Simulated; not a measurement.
# The vacancy V_O in AcClO (P4/nmm) at charge +1

Wanted: the geometry of V_O at charge +1 in AcClO (P4/nmm), and the states that it brings. We take a cell of 48 host atoms with 1 O taken out.

Calculated with an electronic-structure code; plane-wave PAW DFT, PBEsol and HSE06; relaxation and single points of a defect supercell at fixed charge in a uniform background.

Most raw output is cut from this account.

**1. The structure**

The cell holds 47 atoms: 16 Ac, 16 Cl and 15 O. Its edges and angles: a = 8.418 Å, b = 8.418 Å, c = 14.076 Å, α = 90.0°, β = 90.0°, γ = 90.0°. It derives from AcClO (space group P4/nmm). Nearest the centre at fractional (0.500, 0.500, 0.500): Ac25 at 2.45 Å, Ac37 at 2.45 Å, Ac44 at 2.45 Å, Ac20 at 2.45 Å, O36 at 2.98 Å, O47 at 2.98 Å, O12 at 2.98 Å, O24 at 2.98 Å. The cell carries charge +1.

Structure file:

```xyz
47
Lattice="8.4178 0.0000 0.0000 0.0000 8.4178 0.0000 0.0000 0.0000 14.0759" Properties=species:S:1:pos:R:3 pbc="T T T"
Ac    0.0000    2.1044    5.7742
Ac    2.1044    0.0000    1.2638
Cl    2.1044    0.0000    4.4442
Cl    0.0000    2.1044    2.5938
O     0.0000    0.0000    0.0000
O     2.1044    2.1044    0.0000
Ac    0.0000    2.1044   12.8121
Ac    2.1044    0.0000    8.3017
Cl    2.1044    0.0000   11.4822
Cl    0.0000    2.1044    9.6317
O     0.0000    0.0000    7.0380
O     2.1044    2.1044    7.0380
Ac    0.0000    6.3133    5.7742
Ac    2.1044    4.2089    1.2638
Cl    2.1044    4.2089    4.4442
Cl    0.0000    6.3133    2.5938
O     0.0000    4.2089    0.0000
O     2.1044    6.3133    0.0000
Ac    0.0000    6.3133   12.8121
Ac    2.1044    4.2089    8.3017
Cl    2.1044    4.2089   11.4822
Cl    0.0000    6.3133    9.6317
O     0.0000    4.2089    7.0380
O     2.1044    6.3133    7.0380
Ac    4.2089    2.1044    5.7742
Ac    6.3133    0.0000    1.2638
Cl    6.3133    0.0000    4.4442
Cl    4.2089    2.1044    2.5938
O     4.2089    0.0000    0.0000
O     6.3133    2.1044    0.0000
Ac    4.2089    2.1044   12.8121
Ac    6.3133    0.0000    8.3017
Cl    6.3133    0.0000   11.4822
Cl    4.2089    2.1044    9.6317
O     4.2089    0.0000    7.0380
O     6.3133    2.1044    7.0380
Ac    4.2089    6.3133    5.7742
Ac    6.3133    4.2089    1.2638
Cl    6.3133    4.2089    4.4442
Cl    4.2089    6.3133    2.5938
O     4.2089    4.2089    0.0000
O     6.3133    6.3133    0.0000
Ac    4.2089    6.3133   12.8121
Ac    6.3133    4.2089    8.3017
Cl    6.3133    4.2089   11.4822
Cl    4.2089    6.3133    9.6317
O     6.3133    6.3133    7.0380
```

The host's dielectric constants go in as inputs: (4.22, 4.22, 4.09) for the electrons alone, (15.22, 15.22, 10.58) with the ions, computed on the host (DFPT, PBEsol).

The cell's shortest repeat is 8.4 Å.

The total moment is held at 1 μB.

**2. Relaxing the atoms, PBEsol**

Each atom starts 0.05 Å or so off its site in a random direction: a symmetric start keeps its symmetry, and would miss off-centre moves and Jahn–Teller distortions. Forces are taken at one point at (¼, ¼, ¼). The cell holds 1 electron fewer than the neutral one, with a uniform background that keeps it neutral on the whole. The electron count is odd, so at least one spin is unpaired; this run locks the moment at 1 μB.

Input file qp1_M1.relax/input.yaml:

```yaml
crystal:
  lattice:
    - [4.20889852, 0.0, 0.0]
    - [0.0, 4.20889852, 0.0]
    - [0.0, 0.0, 7.03795424]
  atoms:
    - { symbol: Ac, position: [0.0, 0.5, 0.820434] }
    - { symbol: Ac, position: [0.5, 0.0, 0.179566] }
    - { symbol: Cl, position: [0.5, 0.0, 0.631462] }
    - { symbol: Cl, position: [0.0, 0.5, 0.368538] }
    - { symbol: O, position: [0.0, 0.0, 0.0] }
    - { symbol: O, position: [0.5, 0.5, 0.0] }
  supercell: [2, 2, 2]
  defects: [{ vacancy: 46 }]
total_charge: 1
basis:
  ecutwfc: 420
  xc_grid: 2
hamiltonian:
  xc: pbesol
  pseudopotentials:
    kind: paw
    paw: { Cl: "soft_1/Cl.paw", O: "soft_1/O.paw" }
    xc_functional: pbe
kpoints:
  mp_grid: { grid: [1, 1, 1], shift: [0.25, 0.25, 0.25] }
magnetization:
  spin_polarized: true
  initial_magnetization: 1
  spin_locking: { lock_magnetization: hard }
scf:
  occupations: { method: fixed }
  max_iter: 80
output:
  forces: true
  charged_corrections:
    epsilon: [4.22, 4.22, 4.09]
    static_epsilon: [15.22, 15.22, 10.58]
    defect_position: [0.5, 0.5, 0.5]
relax:
  f_tol: 0.02
  max_steps: 60
  random_displacement: { amplitude: 0.05, seed: 857 }
checkpoint:
  write: "../qp1_M1.relax.run"
  compress: false
  write_wavefunctions: true
  write_every: 100000
```

Command:

```
dft run input.yaml --threads 4 --pin off --max-ram 17899MiB --backend cpu --events-out ev --progress --plain --runs-dir out
```

Wall time 2.8 min (4 threads of Arm Neoverse V1, shared host); peak memory 4.2 GiB; 11 min of CPU time.

Relaxation path:

```
step  energy less that of the first step (eV)  largest force component (eV/Å)
   1                                   0.0000                          1.4259
   2                                  -0.7445                          0.8205
   3                                  -1.0210                          0.0787
   4                                  -1.0266                          0.0150
```

The atoms that moved most (Å, from the sites as typed, ahead of the random displacement, the mean shift of all atoms taken out):

```
atom      dx      dy      dz  length
Ac37  -0.002   0.075  -0.070   0.103
Ac25   0.002  -0.075  -0.070   0.102
Ac20  -0.076   0.002   0.069   0.102
Cl39  -0.072  -0.001   0.071   0.101
Ac44   0.074  -0.001   0.068   0.101
Cl15   0.071   0.000   0.071   0.101
Cl46   0.000  -0.070  -0.070   0.099
Cl34   0.001   0.070  -0.069   0.099
```

The largest force component ends at 0.0150 eV/Å, within the tolerance of 0.02 eV/Å. The energy fell by 1.03 eV, counted from the randomly displaced start.

The atoms nearest to the centre after the run:

```csv
atom,distance (Å)
Ac25,2.549
Ac20,2.555
Ac37,2.556
Ac44,2.559
O12,2.909
O36,2.915
O24,2.915
O47,2.919
```

**3. Levels and charges at this geometry**

Defect states can disperse in a cell of this size, so the energy is taken again at a 2×2×2 shifted mesh, on the relaxed structure. This run also reports how far each state near the gap is spread, and the spin density at the nuclei.

The sampling is now a 2×2×2 shifted mesh.

Input file qp1_M1.semi/input.yaml:

```yaml
crystal:
  checkpoint: "../qp1_M1.relax.run"
  host: checkpoint
total_charge: 1
basis:
  ecutwfc: 420
  xc_grid: 2
hamiltonian:
  xc: pbesol
  pseudopotentials:
    kind: paw
    paw: { Cl: "soft_1/Cl.paw", O: "soft_1/O.paw" }
    xc_functional: pbe
kpoints:
  mp_grid: { grid: [2, 2, 2], shift: [0.5, 0.5, 0.5] }
magnetization:
  spin_polarized: true
  initial_magnetization: 1
  spin_locking: { lock_magnetization: hard }
scf:
  occupations: { method: fixed }
  max_iter: 80
output:
  forces: true
  charged_corrections:
    epsilon: [4.22, 4.22, 4.09]
    static_epsilon: [15.22, 15.22, 10.58]
    defect_position: [0.5, 0.5, 0.5]
  eigenvalues: true
  eigenstates: { localisation: true }
  populations: true
  efg: {}
  write_density: true
  write_potential: true
  volumetric_format: npy
checkpoint:
  read: "../qp1_M1.relax.run"
  write: "../qp1_M1.semi.run"
  compress: false
  write_wavefunctions: false
  write_every: 100000
```

Elapsed: 4.9 min, on 4 threads; peak memory 6.7 GiB.

Under PBEsol at a 2×2×2 shifted mesh the largest force component on this structure is 0.02 eV/Å.

From eigenstates.tsv, first k-point; energies on the run's zero. The participation number counts the atoms that a state is spread over, of 47; bands count from 0.

```csv
spin,band,energy (eV),occupation,participation,largest share on,share
down,262,9.134,1.00,15.3,O41,0.09
down,263,9.201,1.00,20.4,O41,0.10
down,264,9.253,1.00,11.5,O5,0.14
down,265,9.255,1.00,11.6,O18,0.13
down,266,9.397,1.00,12.7,O41,0.11
down,267,9.433,1.00,10.3,O17,0.11
down,268,13.002,0.00,10.1,Ac20,0.15
down,269,14.200,0.00,38.0,Ac25,0.05
down,270,14.378,0.00,24.6,Ac20,0.09
down,271,14.787,0.00,31.7,Ac25,0.08
down,272,14.810,0.00,27.5,Ac37,0.08
up,263,9.200,1.00,20.4,O41,0.10
up,264,9.252,1.00,11.5,O5,0.14
up,265,9.255,1.00,11.6,O18,0.13
up,266,9.397,1.00,12.7,O41,0.11
up,267,9.433,1.00,10.3,O17,0.11
up,268,11.867,1.00,8.6,Ac44,0.16
up,269,14.090,0.00,31.5,Ac25,0.07
up,270,14.180,0.00,19.0,Ac20,0.11
up,271,14.594,0.00,18.8,Ac25,0.11
up,272,14.617,0.00,24.6,Ac20,0.09
up,273,14.703,0.00,37.0,Ac25,0.06
```

Under PBEsol at the first k-point of a 2×2×2 shifted mesh, the highest filled state is spin up, spread over 9 of 47 atoms, and the lowest empty one, 1.14 eV above it, is spin down, spread over 10 of 47 atoms.

Löwdin populations of the atoms near the centre, and their excess over far atoms of the same element, which can also hold differences between inequivalent host sites (the log counts sites from 0):

```
atom  distance from the centre (Å)  electrons  excess
Ac25                          2.55     20.510   0.081
Ac20                          2.55     20.509   0.080
Ac37                          2.56     20.510   0.081
Ac44                          2.56     20.509   0.080
 O12                          2.91      6.400   0.016
 O36                          2.91      6.400   0.016
 O24                          2.92      6.400   0.016
 O47                          2.92      6.400   0.016
```

The largest moments in the atoms' spheres: Ac44 0.02, Ac37 0.02, Ac25 0.02, Ac20 0.02, Cl15 0.01, Cl39 0.01 μB.

Contact couplings A = (2/3) μ0 ge μB gN μN ρs / (2S h), for each element's most abundant magnetic isotope:

```
atom  isotope  distance from the centre (Å)  contact spin density (e/Å³)  A (MHz)
Ac44    227Ac                          2.56                         8.79    760.9
Ac20    227Ac                          2.55                         8.77    758.9
Ac37    227Ac                          2.56                         8.76    758.6
Ac25    227Ac                          2.55                         8.76    757.9
 Ac1    227Ac                          4.86                        0.161     14.0
Ac13    227Ac                          4.87                        0.161     14.0
Ac32    227Ac                          4.87                        0.160     13.9
 Ac8    227Ac                          4.86                        0.160     13.8
Ac14    227Ac                          6.14                        0.134     11.6
Ac38    227Ac                          6.14                        0.134     11.6
```

Spin density in the ac plane at fractional y = 0.500, through the centre, with atoms of Ac and Cl and O within 0.45 Å of it.

Values in e/Å³, 13 rows by 16 columns, each cell a mean:
```
0.000 0.000 0.000 0.000 0.000 0.000 0.000 0.000 0.000 0.000 0.000 0.000 0.000 0.000 0.000 0.000
0.000 0.000 0.000 0.000 0.000 0.000 0.000 0.000 0.000 0.000 0.000 0.000 0.000 0.000 0.000 0.000
0.000 0.000 0.000 0.000 0.000 0.000 0.000 0.000 0.000 0.000 0.000 0.000 0.000 0.000 0.000 0.000
0.001 0.002 0.002 0.001 0.000 0.000 0.000 0.000 0.000 0.000 0.000 0.000 0.001 0.002 0.002 0.001
0.004 0.010 0.015 0.008 0.002 0.003 0.001 0.005 0.005 0.003 0.001 0.003 0.005 0.013 0.014 0.006
0.001 0.003 0.002 0.009 0.003 0.009 0.033 0.044 0.046 0.039 0.018 0.002 0.009 0.003 0.004 0.002
0.003 0.000 0.000 0.001 0.003 0.020 0.049 0.069 0.072 0.058 0.031 0.007 0.001 0.001 0.000 0.001
0.001 0.000 0.000 0.000 0.001 0.006 0.018 0.032 0.035 0.024 0.010 0.002 0.000 0.000 0.000 0.001
0.000 0.000 0.000 0.001 0.001 0.000 0.001 0.002 0.003 0.001 0.000 0.000 0.001 0.000 0.000 0.000
0.000 0.000 0.001 0.003 0.001 0.000 0.000 0.000 0.000 0.000 0.000 0.001 0.003 0.002 0.001 0.000
0.000 0.000 0.000 0.000 0.000 0.000 0.000 0.000 0.000 0.000 0.000 0.000 0.000 0.000 0.000 0.000
0.000 0.000 0.000 0.000 0.000 0.000 0.000 0.000 0.000 0.000 0.000 0.000 0.000 0.000 0.000 0.000
0.000 0.000 0.000 0.000 0.000 0.000 0.000 0.000 0.000 0.000 0.000 0.000 0.000 0.000 0.000 0.000
```
Columns run along a (8.4 Å), rows up along c (14.1 Å). Atoms in or near the plane, at fractional coordinates: Ac at (0.25, 0.09), Cl at (0.26, 0.32), O at (0.00, 0.00), Ac at (0.24, 0.60), Cl at (0.25, 0.82), O at (0.00, 0.50), Ac at (0.75, 0.09), Cl at (0.74, 0.32), O at (0.50, 0.00), Ac at (0.76, 0.60), Cl at (0.75, 0.82).

Electrostatic potential energy in the ac plane at fractional y = 0.500, through the centre, with atoms of Ac and Cl and O within 0.45 Å of it. With pseudopotentials it is smooth inside the atoms' cores, unlike the true potential.

Ten even steps from '0' (-93 eV) to '9' (15 eV), each cell a mean:
```
679999999997679999999997
999999999999999999999999
999999999999999999999999
999976668999999976668999
999965568999999975557999
999987789999999997789999
999999999999999999999999
999988889999999998889999
999742247999999863226899
998607715899999723932799
899742237899999852226898
569988889999999988889986
679999999999999999999997
999999999999999999999999
999999899999999998899999
999976567999999976568999
999975567999999865568999
999998789999999998889999
999999999999999999999999
999998889999999998889999
999863247899999863247899
999714814899999715814899
899841226899999841216899
569988789986569988789986
```
Columns run along a (8.4 Å; values clipped at the 3rd and 97th percentile), rows up along c (14.1 Å). Atoms in or near the plane, at fractional coordinates: Ac at (0.25, 0.09), Cl at (0.26, 0.32), O at (0.00, 0.00), Ac at (0.24, 0.60), Cl at (0.25, 0.82), O at (0.00, 0.50), Ac at (0.75, 0.09), Cl at (0.74, 0.32), O at (0.50, 0.00), Ac at (0.76, 0.60), Cl at (0.75, 0.82).

Valence density in the ac plane at fractional y = 0.500, through the centre, with atoms of Ac and Cl and O within 0.45 Å of it. It is the smooth field of the valence electrons, not physical close to the nuclei.

Values in units of 1e0 e/Å³, 13 rows by 16 columns, each cell a mean:
```
2.1 0.6 0.1 0.1 0.0 0.1 0.3 1.5 2.1 0.6 0.1 0.1 0.0 0.1 0.3 1.5
0.1 0.1 0.3 0.8 0.8 0.5 0.1 0.1 0.1 0.1 0.3 0.7 0.8 0.5 0.1 0.1
0.0 0.1 0.7 1.4 1.4 1.1 0.2 0.0 0.0 0.1 0.7 1.4 1.4 1.1 0.3 0.0
0.0 0.0 0.1 0.4 0.4 0.2 0.1 0.0 0.0 0.0 0.1 0.3 0.4 0.2 0.1 0.0
0.1 0.1 0.8 3.5 3.7 1.0 0.2 0.0 0.0 0.1 0.5 2.7 4.2 1.6 0.3 0.1
0.9 0.5 1.3 7.4 7.6 2.0 0.2 0.1 0.1 0.2 0.9 5.3 8.7 3.4 0.6 0.5
4.7 1.2 0.2 0.3 0.3 0.1 0.1 0.1 0.1 0.1 0.1 0.2 0.3 0.2 0.6 3.2
0.3 0.1 0.1 0.2 0.3 0.2 0.1 0.1 0.1 0.1 0.1 0.2 0.3 0.1 0.1 0.2
0.0 0.1 0.5 1.4 1.3 1.2 0.3 0.1 0.0 0.2 0.8 1.4 1.3 0.9 0.2 0.0
0.0 0.1 0.2 0.8 1.0 0.6 0.1 0.0 0.0 0.1 0.4 0.9 0.9 0.4 0.1 0.0
0.0 0.0 0.1 0.4 0.5 0.2 0.1 0.0 0.0 0.0 0.2 0.4 0.5 0.2 0.1 0.0
0.2 0.2 1.1 6.9 9.1 2.9 0.4 0.1 0.1 0.2 1.2 6.8 9.3 2.8 0.4 0.0
3.5 1.0 0.6 2.4 3.1 1.0 0.6 2.5 3.4 0.9 0.6 2.4 3.2 1.0 0.6 2.4
```
Columns run along a (8.4 Å), rows up along c (14.1 Å). Atoms in or near the plane, at fractional coordinates: Ac at (0.25, 0.09), Cl at (0.26, 0.32), O at (0.00, 0.00), Ac at (0.24, 0.60), Cl at (0.25, 0.82), O at (0.00, 0.50), Ac at (0.75, 0.09), Cl at (0.74, 0.32), O at (0.50, 0.00), Ac at (0.76, 0.60), Cl at (0.75, 0.82).

**4. Single point, HSE06**

Exact exchange opens the gap and lessens the self-interaction that spreads bound carriers; this run is a single point, since a relaxation would cost many times more. This run also reports how far each state near the gap is spread, and the spin density at the nuclei.

The sampling is now one point at (¼, ¼, ¼).

qp1_M1.hyb/input.yaml, as its differences from qp1_M1.semi/input.yaml of step 3:

```diff
@@ -8,3 +8,3 @@
 hamiltonian:
-  xc: pbesol
+  xc: hse06
   pseudopotentials:
@@ -12,5 +12,4 @@
     paw: { Cl: "soft_1/Cl.paw", O: "soft_1/O.paw" }
-    xc_functional: pbe
 kpoints:
-  mp_grid: { grid: [2, 2, 2], shift: [0.5, 0.5, 0.5] }
+  mp_grid: { grid: [1, 1, 1], shift: [0.25, 0.25, 0.25] }
 magnetization:
@@ -37,3 +36,3 @@
   read: "../qp1_M1.relax.run"
-  write: "../qp1_M1.semi.run"
+  write: "../qp1_M1.hyb.run"
   compress: false
```

The job ended after 34 min (4 threads; peak memory 9.7 GiB).

Under HSE06 at one point at (¼, ¼, ¼) the largest force component on this structure is 0.10 eV/Å, so it isn't at rest in these settings.

Under HSE06 at one point at (¼, ¼, ¼), the highest filled state is spin up, spread over 8 of 47 atoms, and the lowest empty one, 1.93 eV above it, is spin down, spread over 10 of 47 atoms.

The largest moments in the atoms' spheres: Ac44 0.02, Ac25 0.02, Ac37 0.02, Ac20 0.02, Cl15 0.01, Cl46 0.01 μB.

Isotropic hyperfine couplings from the contact spin densities (Fermi contact term with core polarisation, no dipolar part), the largest:

```csv
atom,isotope,distance from the centre (Å),contact spin density (e/Å³),A (MHz)
Ac20,227Ac,2.55,9.00,778.7
Ac37,227Ac,2.56,8.99,778.4
Ac44,227Ac,2.56,8.98,777.4
Ac25,227Ac,2.55,8.95,774.4
Ac1,227Ac,4.86,0.131,11.3
```

Spin density in the ac plane at fractional y = 0.500, through the centre, with atoms of Ac and Cl and O within 0.45 Å of it.

Ten even steps from '0' (0.000 e/Å³) to '9' (0.084 e/Å³), each cell a mean:
```
000000000000000000000000
000000000000000000000000
000000000000000000000000
000000000000000000000000
000000000000000000000000
000000000000000000000000
000000000000000000000000
000110000000000000001000
001210000000000000012210
001102000123322000120100
000000002467775300000000
000000003689997520000000
000000012478986310000000
000000001245553200000000
000000000011211000000000
000000000000000000000000
000000000000000000000000
000000000000000000000000
000000000000000000000000
000000000000000000000000
000000000000000000000000
000000000000000000000000
000000000000000000000000
000000000000000000000000
```
Columns run along a (8.4 Å), rows up along c (14.1 Å). Atoms in or near the plane, at fractional coordinates: Ac at (0.25, 0.09), Cl at (0.26, 0.32), O at (0.00, 0.00), Ac at (0.24, 0.60), Cl at (0.25, 0.82), O at (0.00, 0.50), Ac at (0.75, 0.09), Cl at (0.74, 0.32), O at (0.50, 0.00), Ac at (0.76, 0.60), Cl at (0.75, 0.82).

**5. Results**

| Property | Result |
| --- | --- |
| charge | +1 |
| total moment | 1.00 μB, locked in the input |
| energy gained in the first finished relaxation of this state as set up | 1.03 eV, from the randomly displaced start |
| largest displacement from the ideal sites (PBEsol) | 0.10 Å |
| atoms nearest to the centre (PBEsol) | Ac 2.55, Ac 2.55, Ac 2.56, Ac 2.56, O 2.91, O 2.91, O 2.92, O 2.92 Å |
| highest filled state at the first k-point (PBEsol, 2×2×2 shifted mesh) | spin up, spread over 9 of 47 atoms |
| lowest empty state at the first k-point (PBEsol, 2×2×2 shifted mesh) | 1.14 eV above it, spin down, spread over 10 of 47 atoms |
| largest moment in an atom's sphere (PBEsol, 2×2×2 shifted mesh) | 0.02 μB on Ac44, 2.6 Å from the centre; 3 others come within a tenth of that |
| largest contact hyperfine coupling (PBEsol, 2×2×2 shifted mesh) | 761 MHz (227Ac, Ac44) |
| highest filled state at the first k-point (HSE06, one point at (¼, ¼, ¼)) | spin up, spread over 8 of 47 atoms |
| lowest empty state at the first k-point (HSE06, one point at (¼, ¼, ¼)) | 1.93 eV above it, spin down, spread over 10 of 47 atoms |
| largest moment in an atom's sphere (HSE06, one point at (¼, ¼, ¼)) | 0.02 μB on Ac44, 2.6 Å from the centre; 3 others come within a tenth of that |
| largest contact hyperfine coupling (HSE06, one point at (¼, ¼, ¼)) | 779 MHz (227Ac, Ac20) |

At charge +1 the cell relaxes by 1.03 eV from its start (a figure that depends in part on that start) in its first finished relaxation; after the last one (PBEsol) atoms stand up to 0.10 Å from the ideal sites; at the first k-point (PBEsol, 2×2×2 shifted mesh) the highest filled state is spread over 9 of 47 atoms and the lowest empty one lies 1.14 eV above it. The energy fell by 1.027 eV from the randomly displaced start; against the sites as typed, Ac37 ends farthest off, by 0.10 Å, once the mean shift is taken out. Keep in mind (PBEsol results): the images are only 8.4 Å apart; PBEsol makes the gap too small and tends to spread out bound carriers; spin–orbit coupling, which can matter with heavy atoms, is left out.

[Logs are printed without paths, hosts, clocks, repeated set-up lines and the standing remarks that a program may print on its own settings, such as how far it seeks lower states.]

[Hosts, paths, dates, database ids (printed as entryN), source tags and the programs' standing remarks are cut or masked in the printed files.]

[A defect's name tells the site on which it was built; relaxed atoms can leave that site.]

[For some hosts the program warned that the k-mesh of the response run may be too coarse for force constants and the static dielectric constant; such warnings are not shown here.]
